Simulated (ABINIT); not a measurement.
# InP: vibrational entropy S against temperature, fitted and tested on a withheld row

The database entry behind the starting cell differs from later determinations by our own check (0.1 to 0.3 % short, probably kX units), so it need not match the best structure at ambient conditions.

System: InP, 1 In and 1 P in the cell, space group F-43m. Cell as run: a = 4.050, b = 4.050, c = 4.050 Å, angles 60.0, 60.0, 60.0°, 2 atoms. From the study “InP (F-43m): zero-point renormalisation of the gap”.

Method: DFT LDA, scalar-relativistic, plane waves, HGH norm-conserving pseudopotentials (ABINIT 10.8.3). Settings shared by all rows: cutoff 24 Ha, 8×8×8 k-mesh, nonlocal form spherical harmonics, fixed occupations, 4×4×4 q-mesh, DOS mesh 14×14×14. Electron-phonon coupling alone, on the mass shell and without the expansion of the lattice, changes the 1.24 eV Kohn-Sham gap of InP (F-43m) by -37 meV at 0 K and by -99 meV at 300 K, in the last sum; the other sums gave -32, -34 and -35 meV at 0 K. These are harmonic frequencies at zero temperature: anharmonic shifts and linewidths and thermal expansion are left out. The HGH files keep few electrons and have no core correction, which is cheap but rough for In.

Harmonic thermodynamic functions per atom, summed over the density of states scaled to three modes an atom; melting is ignored.

Computed values, one withheld:

| temperature (K) | vibrational entropy S (J/mol-atom/K) |
| --- | --- |
| 0 | 0.00 |
| 50 | 3.93 |
| 100 | 10.68 |
| 200 | 22.23 |
| 300 | 30.87 |
| 400 | 37.48 |
| 500 | 42.78 |
| 600 | 47.18 |
| 700 | 50.93 |
| 800 | 54.21 |
| 900 | 57.10 |
| 1000 | ? |

**Question.** What vibrational entropy S should the row at temperature = 1000 K hold? Fit a suitable law to the other rows.

**Law.** At high temperature the harmonic entropy is S = 3R [ln(T/θ₀) + 1] + b/T², with kθ₀ the geometric mean of ħω, so S − 3R ln T is a straight line in 1/T² (3R = 24.943 J/(mol K), T in K). Only rows from 300 K up are used. In symbols, S − 3R ln T = c0 + c1 (10⁴/T²), with vibrational entropy S in J/mol-atom/K.

**Fit.** Least squares on 7 rows: the means are 0.0413953 for 10⁴/T² and -112.223 for S − 3R ln T; the sums about the means are Sxx = 0.00744136 and Sxy = 0.0881859. So c1 = Sxy/Sxx = 11.8508 and c0 = -112.223 − c1 × 0.0413953 = -112.714.

| temperature (K) | 10⁴/T² | S − 3R ln T | computed | fit | computed − fit |
| --- | --- | --- | --- | --- | --- |
| 300 | 0.11111 | -111.4017 | 30.87 | 30.874 | -0.004 |
| 400 | 0.0625 | -111.9675 | 37.48 | 37.474 | 0.006 |
| 500 | 0.04 | -112.2335 | 42.78 | 42.773 | 0.007 |
| 600 | 0.027778 | -112.3812 | 47.18 | 47.176 | 0.004 |
| 700 | 0.020408 | -112.4762 | 50.93 | 50.934 | -0.004 |
| 800 | 0.015625 | -112.5269 | 54.21 | 54.208 | 0.002 |
| 900 | 0.012346 | -112.5749 | 57.10 | 57.107 | -0.007 |

The intercept is 3R (1 − ln θ₀), so θ₀ = exp(1 − c0/3R) = 249 K, or 173 cm⁻¹.

**Prediction.** At temperature = 1000 K, 10⁴/T² = 0.01, the fit gives S − 3R ln T = -112.5955, so the law predicts 59.707 J/mol-atom/K. The computed value is 59.70 J/mol-atom/K, within one unit of its last digit of the prediction. The row lies beyond the fitted rows, so this is an extrapolation.

Measured cost of this study's runs, whether or not they are used above (ABINIT, LDA, InP, 2 atoms, k-mesh 8×8×8, cutoff 24 Ha), on shared hosts:

| run | q-mesh | hardware | wall time |
| --- | --- | --- | --- |
| single point | – | 16 MPI ranks of Arm Neoverse V2 | 1.4 s |
| phonons by linear response | 4×4×4 | 16 MPI ranks of Arm Neoverse V2 | 3.2 min |
| phonon density of states | 4×4×4 | 1 thread of Arm Neoverse V2 | 2.1 s |

Each time is that of one step. Some steps read the files of earlier runs, which need not all be listed here.

[Hosts, paths, dates, database ids (printed as entryN), source tags and the programs' standing remarks are cut or masked in the printed files.]
